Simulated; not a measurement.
Planning a run of the program on Sr2Nb2O7 (Cmc2_1). The input:

```yaml
crystal:
  lattice:
    - [1.9665, -13.363, 0.0]
    - [1.9665, 13.363, 0.0]
    - [0.0, 0.0, 5.683]
  atoms:
    - { symbol: Sr, position: [0.5521877735, 0.4478122265, 0.5350979701] }
    - { symbol: Sr, position: [0.4478122265, 0.5521877735, 0.0350979701] }
    - { symbol: Sr, position: [0.2884570159, 0.7115429841, 0.4875494494] }
    - { symbol: Sr, position: [0.7115429841, 0.2884570159, 0.9875494494] }
    - { symbol: Nb, position: [0.1606484813, 0.8393515187, 0.5150898079] }
    - { symbol: Nb, position: [0.8393515187, 0.1606484813, 0.0150898079] }
    - { symbol: Nb, position: [0.9434264842, 0.0565735158, 0.5349215033] }
    - { symbol: Nb, position: [0.0565735158, 0.9434264842, 0.0349215033] }
    - { symbol: O, position: [0.0935471133, 0.9064528867, 0.3315407553] }
    - { symbol: O, position: [0.9064528867, 0.0935471133, 0.8315407553] }
    - { symbol: O, position: [0.2020724294, 0.7979275706, 0.2582045411] }
    - { symbol: O, position: [0.7979275706, 0.2020724294, 0.7582045411] }
    - { symbol: O, position: [0.5473132226, 0.4526867774, 0.0581390819] }
    - { symbol: O, position: [0.4526867774, 0.5473132226, 0.5581390819] }
    - { symbol: O, position: [0.9940311537, 0.0059688463, 0.2826369759] }
    - { symbol: O, position: [0.0059688463, 0.9940311537, 0.7826369759] }
    - { symbol: O, position: [0.8925161746, 0.1074838254, 0.3171551388] }
    - { symbol: O, position: [0.1074838254, 0.8925161746, 0.8171551388] }
    - { symbol: O, position: [0.3501854685, 0.6498145315, 0.0412420124] }
    - { symbol: O, position: [0.6498145315, 0.3501854685, 0.5412420124] }
    - { symbol: O, position: [0.7875113644, 0.2124886356, 0.234822764] }
    - { symbol: O, position: [0.2124886356, 0.7875113644, 0.734822764] }
kpoints:
  mp_grid: { grid: [4, 4, 2] }
hamiltonian:
  xc: lda
  pseudopotentials: { kind: paw, source: dft }
scf:
  occupations: { method: fixed }
gw:
  n_empty_bands: 414
  ecut_chi: 72
  qp_bands: [v4, c4]
  qp_kpoints: band_edges
  screening: { model: contour_deformation }
```

```sh
dft run input.yaml --threads 24 --pin off --max-ram 82944MiB --backend cuda --events-out ev --progress --plain --runs-dir out --devices 1 --max-vram 78GiB
```

Q: How long will it take on 1 × NVIDIA GB200 (shared by 2 runs) with 24 threads of Arm Neoverse V2, shared host, and how much memory?

It took 66 s; on shared hardware allow 33 s to 2.2 min. Peak host memory was 5.7 GiB. The sizes that set the cost: 19227 plane waves a state, 14 irreducible k points, 502 bands summed, 407 plane waves in the screening and 13 SCF cycles.

The screening grows as filled bands × empty bands × pairs of k points, times the square of the screening basis for the matrix.

[Paths, hosts, dates, memory and timing lines, banners, echoed tables and standing remarks are left out of the program output.]

[Logs are printed without paths, hosts, clocks, repeated set-up lines and the standing remarks that a program may print on its own settings, such as how far it seeks lower states.]

[Runs of the session that timed out or met a known fault of the program may be left out.]

[Cells called generated may have been cut or substituted from an entry of the Crystallography Open Database or the Materials Project.]

[Hosts, paths, dates, database ids (printed as entryN), source tags and the programs' standing remarks are cut or masked in the printed files.]
